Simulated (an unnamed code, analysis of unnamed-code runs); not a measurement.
# CsCaF3 (Pm-3m), nudged elastic band: Na_i hop between interstitial places (q = 0), part 2 of 3

Wanted: path and barrier of a jump of Na in CsCaF3 (Pm-3m) at charge 0. The case: Na_i hop between interstitial places, in a cell of 40 host atoms with 1 Na put in.

unnamed code; plane-wave PAW DFT, PBEsol; nudged elastic band between two relaxed defect structures.

So far: The structure; Relaxation of the start point, charge 0; Relaxation of the end point, charge 0.

### 4. Nudged elastic band, charge 0

5 movable images are laid between the ends on a pair-potential path, which keeps atoms from colliding in the first guess. Each image feels the true force across the path and a spring force along it. The highest image is set to climb to the top of the path.

This step: plane-wave PAW DFT, PBEsol; nudged elastic band between two relaxed defect structures.

File q0_M1.neb/input.yaml:

```yaml
crystal:
  lattice:
    - [8.98746522, 0.0, 0.0]
    - [0.0, 8.98746522, 0.0]
    - [0.0, 0.0, 8.98746522]
  atoms:
    - { symbol: Cs, position: [3.121e-05, -0.0004804, -0.05438217] }
    - { symbol: Ca, position: [0.25342831, 0.25364619, 0.25031778] }
    - { symbol: F, position: [-0.00014161, 0.24093005, 0.25053712] }
    - { symbol: F, position: [0.24013114, 0.00013818, 0.25044287] }
    - { symbol: F, position: [0.24588466, 0.24590329, 1.29e-06] }
    - { symbol: Cs, position: [2.717e-05, -0.00045354, 0.55477402] }
    - { symbol: Ca, position: [0.25427806, 0.25417246, 0.75031795] }
    - { symbol: F, position: [-4.736e-05, 0.25361096, 0.75021612] }
    - { symbol: F, position: [0.25396598, -0.00019839, 0.75021621] }
    - { symbol: F, position: [0.24618171, 0.24611782, 0.50064112] }
    - { symbol: Cs, position: [-0.00010438, 0.4998336, -0.00015211] }
    - { symbol: Ca, position: [0.25334497, 0.74660627, 0.25029196] }
    - { symbol: F, position: [-0.00014894, 0.76016299, 0.2502533] }
    - { symbol: F, position: [0.24769513, 0.50012227, 0.25022898] }
    - { symbol: F, position: [0.24600537, 0.75393104, -5.644e-05] }
    - { symbol: Cs, position: [-0.00010748, 0.49983991, 0.50074228] }
    - { symbol: Ca, position: [0.25432854, 0.74544525, 0.75028182] }
    - { symbol: F, position: [-5.231e-05, 0.74566297, 0.75025586] }
    - { symbol: F, position: [0.2532146, 0.49981877, 0.75039357] }
    - { symbol: F, position: [0.24595836, 0.75377121, 0.50062899] }
    - { symbol: Cs, position: [0.49992883, -8.47e-06, -0.00015218] }
    - { symbol: Ca, position: [0.74628691, 0.25367109, 0.25031117] }
    - { symbol: F, position: [0.49986071, 0.24795548, 0.25021055] }
    - { symbol: F, position: [0.75936207, 0.00013863, 0.25036421] }
    - { symbol: F, position: [0.75394032, 0.24599296, 2.23e-06] }
    - { symbol: Cs, position: [0.49993177, -2.039e-05, 0.50073631] }
    - { symbol: Ca, position: [0.74561752, 0.25415995, 0.75031008] }
    - { symbol: F, position: [0.49994717, 0.25303694, 0.75047041] }
    - { symbol: F, position: [0.74603353, -0.00019594, 0.7502407] }
    - { symbol: F, position: [0.75367161, 0.24609606, 0.50062773] }
    - { symbol: Cs, position: [0.49991446, 0.49997235, -8.335e-05] }
    - { symbol: Ca, position: [0.74636143, 0.74658904, 0.2502867] }
    - { symbol: F, position: [0.49985461, 0.75234149, 0.25030684] }
    - { symbol: F, position: [0.75201491, 0.50012591, 0.25026085] }
    - { symbol: F, position: [0.75380764, 0.75385818, -5.524e-05] }
    - { symbol: Cs, position: [0.49990461, 0.49994315, 0.500689] }
    - { symbol: Ca, position: [0.7455579, 0.74546133, 0.75027694] }
    - { symbol: F, position: [0.49994146, 0.74656189, 0.75023567] }
    - { symbol: F, position: [0.74672667, 0.4998201, 0.75032173] }
    - { symbol: F, position: [0.75384788, 0.75379326, 0.50061882] }
    - { symbol: Na, position: [-0.00027896, 0.00063085, 0.25018128] }
basis:
  ecutwfc: 420
  xc_grid: 2
hamiltonian:
  xc: pbesol
kpoints:
  mp_grid: { grid: [1, 1, 1] }
magnetization:
  spin_polarized: true
  initial_magnetization: 1
  spin_locking: { lock_magnetization: hard }
scf:
  occupations: { method: fixed }
  max_iter: 80
output:
  forces: true
neb:
  images: 5
  f_tol: 0.05
  climbing: true
  initial_path: idpp
  max_iterations: 45
  order_check: false
  final_atoms:
    - { symbol: Cs, position: [0.00025578, -0.05494195, -0.0001208] }
    - { symbol: Ca, position: [0.25342617, 0.24970075, 0.25430806] }
    - { symbol: F, position: [-0.00018953, 0.24987582, 0.24177164] }
    - { symbol: F, position: [0.24651791, -0.00064849, 0.2472402] }
    - { symbol: F, position: [0.23998723, 0.24909958, 0.00080746] }
[... 2 atom lines left out ...]
    - { symbol: F, position: [-0.00016037, 0.24942578, 0.76063454] }
[... 2 atom lines left out ...]
    - { symbol: Cs, position: [0.00012436, 0.55436065, 0.0003067] }
[... 1 atom line left out ...]
    - { symbol: F, position: [-1.973e-05, 0.74976413, 0.2539074] }
[... 8 atom lines left out ...]
    - { symbol: Ca, position: [0.74618071, 0.24976773, 0.25436775] }
[... 1 atom line left out ...]
    - { symbol: F, position: [0.75343288, -0.0005393, 0.24706652] }
    - { symbol: F, position: [0.75897319, 0.25033157, 0.00078208] }
[... 15 atom lines left out ...]
    - { symbol: Na, position: [-0.00061725, 0.24971226, 0.0013226] }
```

Command:

```
> dft run input.yaml --threads 4 --pin off --max-ram 7536MiB --backend cpu --events-out ev --progress --plain --runs-dir out
```

Numbers of over 12 decimals in the logs are rounded to 6 here.

Output:

```text
[...]
Warning: neb: disabling space-group detection — the band's intermediate images generally break the endpoint symmetry, so no spatial operation reduces the k-mesh or symmetrises the density, except that a semilocal band can use its path's symmetry ahead of [...]
[...]
parallel-image band execution: 4 concurrent image workers
NEB image 0
Crystal: 41 atoms, lattice volume = 725.958 Å³
Basis set: ecut = 420 eV, 14147 PW (Γ), exchange–correlation on 128×128×128 points (8 copies of the dense FFT grid, shifted against one another)
Bands: 206, of which v1, the nominal top of the filled ones, is band 165 counted from 1 (164 counted from 0)
Symmetry: 1 space group operations
k-points: 1
[...]
Starting moments: Σ|m| = 1 μB on 41 of 41 sites
[...]
SCF iter   1: F=—  HF=-79848.729289 eV  |F-HF|=—  |Δ(HF+E_count)|=         —  Δρ=9.55e-2 (↑9.55e-2 ↓9.40e-2)  dr2=2.33e2  dr2_m=3.31e-2  M=1.000 μB ∫|m|=1.014 μB  β_m=0.30  ethr=3.10e-3  ⟨swp⟩=9.0  Hψ=1687  notcnv=1  defer=75
[...]
SCF iter  12: F=-79791.308812 eV  HF=-79791.308812 eV  |F-HF|=8.64e-9  |Δ(HF+E_count)|=   8.95e-8  Δρ=9.50e-7 (↑9.37e-7 ↓9.50e-7)  dr2=2.19e-8  dr2_m=1.32e-10  M=1.000 μB ∫|m|=1.050 μB  ethr=3.04e-11  ⟨swp⟩=4.5  Hψ=1081  notcnv=0
SCF 1 converged in 12 iterations: F = -79791.308812 eV  dr2 = 2.19e-8
[...]
NSCF: frozen V_eff on 1 k-points
NEB image 6
SCF iter   1: F=—  HF=-79848.731673 eV  |F-HF|=—  |Δ(HF+E_count)|=         —  Δρ=9.55e-2 (↑9.55e-2 ↓9.40e-2)  dr2=2.33e2  dr2_m=3.34e-2  M=1.000 μB ∫|m|=1.015 μB  β_m=0.30  ethr=3.10e-3  ⟨swp⟩=8.0  Hψ=1868  notcnv=0  defer=80
[...]
SCF iter  12: F=-79791.308532 eV  HF=-79791.308532 eV  |F-HF|=9.63e-9  |Δ(HF+E_count)|=   9.13e-8  Δρ=1.00e-6 (↑9.96e-7 ↓1.00e-6)  dr2=2.38e-8  dr2_m=1.28e-10  M=1.000 μB ∫|m|=1.050 μB  ethr=3.04e-11  ⟨swp⟩=4.0  Hψ=1080  notcnv=0
SCF 2 converged in 12 iterations: F = -79791.308532 eV  dr2 = 2.38e-8
[...]
NEB end point (image 0): max|allowed force component| = 1.168e-3 eV/Å (the criterion of neb.relax_end_points is 1.000e-2)
NEB end point (image 6): max|allowed force component| = 7.008e-3 eV/Å (the criterion of neb.relax_end_points is 1.000e-2)
NEB image 1
[...]
SCF iter   1: F=—  HF=-79849.231786 eV  |F-HF|=—  |Δ(HF+E_count)|=         —  Δρ=9.78e-2 (↑9.78e-2 ↓9.47e-2)  dr2=2.43e2  dr2_m=5.06e-2  M=1.000 μB ∫|m|=1.031 μB  β_m=0.30  ethr=3.10e-3  ⟨swp⟩=9.0  Hψ=2362  notcnv=2  defer=82
[...]
SCF iter  13: F=-79790.780119 eV  HF=-79790.780119 eV  |F-HF|=1.62e-9  |Δ(HF+E_count)|=   3.75e-9  Δρ=5.56e-7 (↑5.56e-7 ↓5.22e-7)  dr2=1.06e-8  dr2_m=1.34e-10  M=1.000 μB ∫|m|=1.059 μB  ethr=2.78e-11  ⟨swp⟩=1.5  Hψ=1060  notcnv=0
SCF 3 converged in 13 iterations: F = -79790.780119 eV  dr2 = 1.06e-8
NEB image 2
[...]
SCF iter   1: F=—  HF=-79848.897533 eV  |F-HF|=—  |Δ(HF+E_count)|=         —  Δρ=9.82e-2 (↑9.82e-2 ↓9.52e-2)  dr2=2.47e2  dr2_m=5.47e-2  M=1.000 μB ∫|m|=1.035 μB  β_m=0.30  ethr=3.10e-3  ⟨swp⟩=16.0  Hψ=2848  notcnv=0  defer=78
[...]
SCF iter  13: F=-79789.803001 eV  HF=-79789.803001 eV  |F-HF|=2.33e-9  |Δ(HF+E_count)|=   1.11e-8  Δρ=7.03e-7 (↑7.02e-7 ↓7.03e-7)  dr2=1.33e-8  dr2_m=1.17e-10  M=1.000 μB ∫|m|=1.062 μB  ethr=3.03e-11  ⟨swp⟩=2.0  Hψ=1060  notcnv=0
SCF 4 converged in 13 iterations: F = -79789.803001 eV  dr2 = 1.33e-8
NEB image 3
[...]
SCF iter   1: F=—  HF=-79848.732694 eV  |F-HF|=—  |Δ(HF+E_count)|=         —  Δρ=9.83e-2 (↑9.83e-2 ↓9.54e-2)  dr2=2.49e2  dr2_m=6.72e-2  M=1.000 μB ∫|m|=1.035 μB  β_m=0.30  ethr=3.10e-3  ⟨swp⟩=11.5  Hψ=1951  notcnv=0  defer=77
[...]
SCF iter  13: F=-79789.341005 eV  HF=-79789.341005 eV  |F-HF|=2.26e-9  |Δ(HF+E_count)|=   1.26e-8  Δρ=6.24e-7 (↑6.24e-7 ↓6.17e-7)  dr2=1.45e-8  dr2_m=2.43e-11  M=1.000 μB ∫|m|=1.063 μB  ethr=3.04e-11  ⟨swp⟩=3.5  Hψ=1079  notcnv=0
SCF 5 converged in 13 iterations: F = -79789.341005 eV  dr2 = 1.45e-8
NEB image 4
SCF iter   1: F=—  HF=-79848.897024 eV  |F-HF|=—  |Δ(HF+E_count)|=         —  Δρ=9.81e-2 (↑9.81e-2 ↓9.52e-2)  dr2=2.47e2  dr2_m=5.00e-2  M=1.000 μB ∫|m|=1.034 μB  β_m=0.30  ethr=3.10e-3  ⟨swp⟩=13.0  Hψ=2398  notcnv=0  defer=74
[...]
SCF iter  13: F=-79789.801948 eV  HF=-79789.801948 eV  |F-HF|=3.75e-9  |Δ(HF+E_count)|=   1.23e-8  Δρ=7.35e-7 (↑7.20e-7 ↓7.35e-7)  dr2=1.44e-8  dr2_m=1.13e-10  M=1.000 μB ∫|m|=1.062 μB  ethr=3.04e-11  ⟨swp⟩=3.5  Hψ=1079  notcnv=0
SCF 6 converged in 13 iterations: F = -79789.801948 eV  dr2 = 1.44e-8
NEB image 5
SCF iter   1: F=—  HF=-79849.246886 eV  |F-HF|=—  |Δ(HF+E_count)|=         —  Δρ=9.78e-2 (↑9.78e-2 ↓9.47e-2)  dr2=2.43e2  dr2_m=5.30e-2  M=1.000 μB ∫|m|=1.034 μB  β_m=0.30  ethr=3.10e-3  ⟨swp⟩=9.0  Hψ=1936  notcnv=2  defer=82
[...]
SCF iter  13: F=-79790.778130 eV  HF=-79790.778130 eV  |F-HF|=1.75e-9  |Δ(HF+E_count)|=  1.89e-10  Δρ=5.58e-7 (↑5.58e-7 ↓5.32e-7)  dr2=1.08e-8  dr2_m=1.27e-10  M=1.000 μB ∫|m|=1.059 μB  ethr=2.67e-11  ⟨swp⟩=1.5  Hψ=1058  notcnv=0
SCF 7 converged in 13 iterations: F = -79790.778130 eV  dr2 = 1.08e-8
NEB iter   1: max|band force component| = 3.588e0 eV/Å  barrier→ = 1.9678 eV  barrier← = 1.9675 eV  Δτ_max = 0.1994 Å  (89 SCF iters)
  M     (μB):  +1.0000  +1.0000  +1.0000  +1.0000  +1.0000  +1.0000  +1.0000
  M_abs (μB):   1.0539   1.0620   1.0651   1.0657   1.0652   1.0621   1.0540
NEB image 1
[...]
Starting moments: Σ|m| = 1 μB on 41 of 41 sites; this step starts from the density that it was given
[...]
SCF iter   9: F=-79791.104460 eV  HF=-79791.104460 eV  |F-HF|=1.34e-8  |Δ(HF+E_count)|=   7.74e-8  Δρ=1.29e-6 (↑1.29e-6 ↓1.23e-6)  dr2=3.99e-8  dr2_m=2.31e-10  M=1.000 μB ∫|m|=1.055 μB  ethr=3.04e-11  ⟨swp⟩=2.5  Hψ=1233  notcnv=0
SCF 8 converged in 9 iterations: F = -79791.104460 eV  dr2 = 3.99e-8
NEB image 2
[...]
SCF iter   9: F=-79790.729216 eV  HF=-79790.729216 eV  |F-HF|=2.44e-9  |Δ(HF+E_count)|=   5.56e-7  Δρ=1.53e-6 (↑1.52e-6 ↓1.53e-6)  dr2=6.13e-8  dr2_m=3.02e-10  M=1.000 μB ∫|m|=1.058 μB  ethr=3.04e-11  ⟨swp⟩=4.5  Hψ=1177  notcnv=0
SCF 9 converged in 9 iterations: F = -79790.729216 eV  dr2 = 6.13e-8
NEB image 3
[...]
SCF iter   9: F=-79790.496526 eV  HF=-79790.496526 eV  |F-HF|=3.26e-9  |Δ(HF+E_count)|=   6.33e-7  Δρ=1.66e-6 (↑1.66e-6 ↓1.59e-6)  dr2=7.73e-8  dr2_m=2.07e-10  M=1.000 μB ∫|m|=1.059 μB  ethr=3.04e-11  ⟨swp⟩=4.5  Hψ=1209  notcnv=0
[...]
SCF 47 converged in 7 iterations: F = -79791.242126 eV  dr2 = 1.34e-8
NEB image 1
[...]
NEB image 2
[...]
NEB image 4
[...]
NEB image 5
[...]
NEB image 3
[...]
the band table was solved once a step of the walk had ended and its energy, with any forces and stress, was formed, with the checks that follow a solve (1897 applications of the Hamiltonian). They found nothing against the state; [...]
NEB iter   9: max|band force component| = 2.802e-2 eV/Å  barrier→ = 0.4486 eV  barrier← = 0.4483 eV  CI = image 3  Δτ_max = 0.0000 Å  (35 SCF iters)
  M     (μB):  +1.0000  +1.0000  +1.0000  +1.0000  +1.0000  +1.0000  +1.0000
  M_abs (μB):   1.0539   1.0556   1.0576   1.0574   1.0576   1.0556   1.0540
NEB image 0, for a test of the images' electronic states
iteration 12: the least curvature of the free energy that was read at this close is 0.916 (0.916 in the run's own bands): not negative
NEB image 3, for a test of the images' electronic states
[...]
NEB image 6, for a test of the images' electronic states
[...]
NEB image 0, for a test of the images' electronic states
[...]
SCF iter   9: F=-79791.308812 eV  HF=-79791.308812 eV  |F-HF|=2.33e-8  |Δ(HF+E_count)|=   3.51e-7  Δρ=1.59e-6 (↑1.58e-6 ↓1.59e-6)  dr2=6.39e-8  dr2_m=2.58e-10  M=1.000 μB ∫|m|=1.050 μB  ethr=3.04e-11  ⟨swp⟩=5.0  Hψ=1303  notcnv=0
SCF 48 converged in 9 iterations: F = -79791.308812 eV  dr2 = 6.39e-8
NEB image 3, for a test of the images' electronic states
[...]
SCF iter  10: F=-79790.860234 eV  HF=-79790.860234 eV  |F-HF|=7.70e-9  |Δ(HF+E_count)|=   2.08e-8  Δρ=1.18e-6 (↑1.18e-6 ↓1.17e-6)  dr2=2.75e-8  dr2_m=1.25e-10  M=1.000 μB ∫|m|=1.054 μB  ethr=3.04e-11  ⟨swp⟩=4.0  Hψ=1080  notcnv=0
SCF 49 converged in 10 iterations: F = -79790.860234 eV  dr2 = 2.75e-8
NEB image 3, for a test of the images' electronic states
[...]
SCF iter  10: F=-79790.860234 eV  HF=-79790.860234 eV  |F-HF|=7.41e-9  |Δ(HF+E_count)|=   2.21e-8  Δρ=1.18e-6 (↑1.18e-6 ↓1.17e-6)  dr2=2.75e-8  dr2_m=1.25e-10  M=1.000 μB ∫|m|=1.054 μB  ethr=3.04e-11  ⟨swp⟩=4.5  Hψ=1087  notcnv=0
SCF 50 converged in 10 iterations: F = -79790.860234 eV  dr2 = 2.75e-8
NEB image 6, for a test of the images' electronic states
[...]
SCF iter   9: F=-79791.308532 eV  HF=-79791.308532 eV  |F-HF|=1.90e-8  |Δ(HF+E_count)|=   3.46e-7  Δρ=1.67e-6 (↑1.66e-6 ↓1.67e-6)  dr2=6.71e-8  dr2_m=2.78e-10  M=1.000 μB ∫|m|=1.050 μB  ethr=3.04e-11  ⟨swp⟩=5.0  Hψ=1310  notcnv=0
SCF 51 converged in 9 iterations: F = -79791.308532 eV  dr2 = 6.71e-8
SCF converged after 7 iterations
[...]
Magnetization: 1.0000 μB (165.0000 up, 164.0000 down)
Absolute magnetization: 1.0574 μB (∫|ρ↑−ρ↓|, with the PAW one-centre terms)
[...]
Per-site moments (μB) at R_I (Å): [(0.00607265, 1.070822), (0.00331132, 0.901074), (0.000784231, 0.832090), [... 38 left out ...]
Free energy (F): -79790.860234 eV
[...]
Internal energy: -79790.860234 eV  (E = F + TS)
E sigma→0 (E₀):  -79790.860234 eV
Fermi energy:    9.793855 (↑ 9.793855, ↓ 2.975580) eV
[...]
--- Forces (eV/Å), atoms counted from 1 ---
  atom   1  Cs     0.00127726    -0.01932152    -0.01956938
  atom   2  Ca    -0.00713128     0.00382783     0.00357659
  atom   3  F     -0.00819098     0.00311758     0.00254827
  atom   4  F      0.02008543    -0.00112307     0.00378570
  atom   5  F      0.01891109     0.00325690    -0.00025164
  [... 7 atoms left out ...]
  atom  13  F     -0.00247360     0.01113751     0.00608600
  [... 8 atoms left out ...]
  atom  22  Ca     0.01001419     0.01405851     0.01367289
  [... 1 atom left out ...]
  atom  24  F     -0.00067805     0.00189674     0.00211207
  atom  25  F     -0.00031926     0.00183561     0.00231940
  [... 15 atoms left out ...]
  atom  41  Na    -0.00136576     0.01367508     0.01308429
  max |Σ_I F_I| component: 3.93e-5 eV/Å
--- Band table (eV) ---
[...]
this run last wrote the band of iteration 9 to <dir>
--- NEB band (7 images, 9 band iterations, 413 SCF iterations, 38 more in tests of the images' electronic states and relaxations of end points) ---
  forward barrier  = 0.448578 eV
  backward barrier = 0.448298 eV
  climbing image's point = of an order that was not read
  energies are F+E_penalty+E_count in eV, relative to image 0
  image     s (Å)  Δ vs image 0  max|band force component| (eV/Å)     M (μB)  M_abs (μB)
      0    0.0000      0.000000                                 —    +1.0000      1.0539
      1    0.8527      0.066534                          1.940e-2    +1.0000      1.0556
      2    1.7053      0.338711                          2.725e-2    +1.0000      1.0576
  *   3    2.5578      0.448578                          2.009e-2    +1.0000      1.0574
      4    3.4113      0.339170                          2.802e-2    +1.0000      1.0576
      5    4.2649      0.066686                          1.957e-2    +1.0000      1.0556
      6    5.1186      0.000280                                 —    +1.0000      1.0540
  climbing-image geometry (image 3):
  cell:  # Å, volume = 725.9583 Å³
    - [8.98746522, 0.0, 0.0]
    - [0.0, 8.98746522, 0.0]
    - [0.0, 0.0, 8.98746522]
  atoms:
    - { symbol: Cs, position: [0.001983, -0.068283, -0.067731] }
    - { symbol: Ca, position: [0.257713, 0.264557, 0.265169] }
    - { symbol: F, position: [-0.000717, 0.294557, 0.295256] }
    - { symbol: F, position: [0.199864, 0.015642, 0.239578] }
    - { symbol: F, position: [0.199889, 0.238929, 0.016245] }
    - { symbol: Cs, position: [-7.530227955799166e-5, 0.002013, 0.505211] }
    - { symbol: Ca, position: [0.248722, 0.244583, 0.762111] }
    - { symbol: F, position: [-1.1705434812297152e-5, 0.232309, 0.744986] }
    - { symbol: F, position: [0.256049, -0.009031, 0.747868] }
    - { symbol: F, position: [0.264314, 0.248384, 0.511363] }
    - { symbol: Cs, position: [-5.6986448541381764e-5, 0.504574, 0.002631] }
    - { symbol: Ca, position: [0.248719, 0.761500, 0.245194] }
    - { symbol: F, position: [-6.052857369862128e-6, 0.744427, 0.232887] }
    - { symbol: F, position: [0.264236, 0.510748, 0.248942] }
    - { symbol: F, position: [0.256066, 0.747317, -0.008420] }
    - { symbol: Cs, position: [-3.332765968264297e-5, 0.506871, 0.507477] }
    - { symbol: Ca, position: [0.257616, 0.738157, 0.738770] }
    - { symbol: F, position: [0.000802, 0.726549, 0.727142] }
    - { symbol: F, position: [0.252391, 0.492285, 0.755679] }
    - { symbol: F, position: [0.252391, 0.755025, 0.492895] }
    - { symbol: Cs, position: [0.501682, -0.003941, -0.003333] }
    - { symbol: Ca, position: [0.740106, 0.265583, 0.266201] }
    - { symbol: F, position: [0.499095, 0.244466, 0.245043] }
    - { symbol: F, position: [0.795617, 0.016289, 0.240842] }
    - { symbol: F, position: [0.795658, 0.240183, 0.016908] }
    - { symbol: Cs, position: [0.500627, 0.001198, 0.509486] }
    - { symbol: Ca, position: [0.751376, 0.244969, 0.762459] }
    - { symbol: F, position: [0.500046, 0.245922, 0.779797] }
    - { symbol: F, position: [0.745878, -0.008691, 0.748482] }
    - { symbol: F, position: [0.734793, 0.249133, 0.511940] }
    - { symbol: Cs, position: [0.500629, 0.508866, 0.001812] }
    - { symbol: Ca, position: [0.751380, 0.761839, 0.245584] }
    - { symbol: F, position: [0.500051, 0.779172, 0.246552] }
    - { symbol: F, position: [0.734846, 0.511324, 0.249739] }
    - { symbol: F, position: [0.745881, 0.747880, -0.008077] }
    - { symbol: Cs, position: [0.499273, 0.501496, 0.502086] }
    - { symbol: Ca, position: [0.743975, 0.738606, 0.739219] }
    - { symbol: F, position: [0.500786, 0.738564, 0.739162] }
    - { symbol: F, position: [0.748676, 0.492729, 0.756386] }
    - { symbol: F, position: [0.748705, 0.755775, 0.493343] }
    - { symbol: Na, position: [-0.002680, 0.135820, 0.136593] }
```

Elapsed: 9.5 min, on 4 threads of Arm Neoverse V1, shared host; peak memory 3.7 GiB.

Reading the cycles: dr2 is the Hartree energy of the density residual (eV), the measure of convergence; HF is the Harris–Foulkes estimate of the energy, which meets the free energy F at convergence.

The path, image by image:

```csv
image,path (Å),energy (eV),"Na41: x, y, z (Å)"
0,0.000,0.0000,"-0.003, 0.006, 2.248"
1,0.853,0.0665,"-0.032, 0.304, 2.051"
2,1.705,0.3387,"-0.049, 0.739, 1.658"
3,2.558,0.4486,"-0.024, 1.221, 1.228"
4,3.411,0.3392,"-0.050, 1.653, 0.746"
5,4.265,0.0667,"-0.033, 2.045, 0.310"
6,5.119,0.0003,"-0.006, 2.244, 0.012"
```

Read from the output:

- free energy: -79790.8602 eV
- total moment: 1 μB
- integral of the absolute spin density: 1.057 μB
- spin contamination: 4.66e-4
- barrier forward: 0.4486 eV
- barrier backward: 0.4483 eV
- end less start: 2.80e-4 eV
- hop length: 3.164 Å

Track of the atom that was set to move:

```csv
image,x (Å),y (Å),z (Å),nearest neighbour,distance (Å)
0,-0.003,0.006,2.248,F,2.16
1,-0.032,0.304,2.051,F,2.131
2,-0.049,0.739,1.658,F,2.062
3,-0.024,1.221,1.228,F,2.017
4,-0.05,1.653,0.746,F,2.062
5,-0.033,2.045,0.31,F,2.132
6,-0.006,2.244,0.012,F,2.161
```

The band met its tolerance of 0.05 eV/Å after 9 iterations, with image 3 on top (the start counts as 0). Na41, which moves farthest between the ends, has 4 F at 2.16 Å nearest at the start and 5 F at 2.02 to 2.31 Å at the top.

(Continued in part 3 of 3.)

[Logs are printed without paths, hosts, clocks, repeated set-up lines and the standing remarks that a program may print on its own settings, such as how far it seeks lower states.]

[Hosts, paths, dates, database ids (printed as entryN), source tags and the programs' standing remarks are cut or masked in the printed files.]
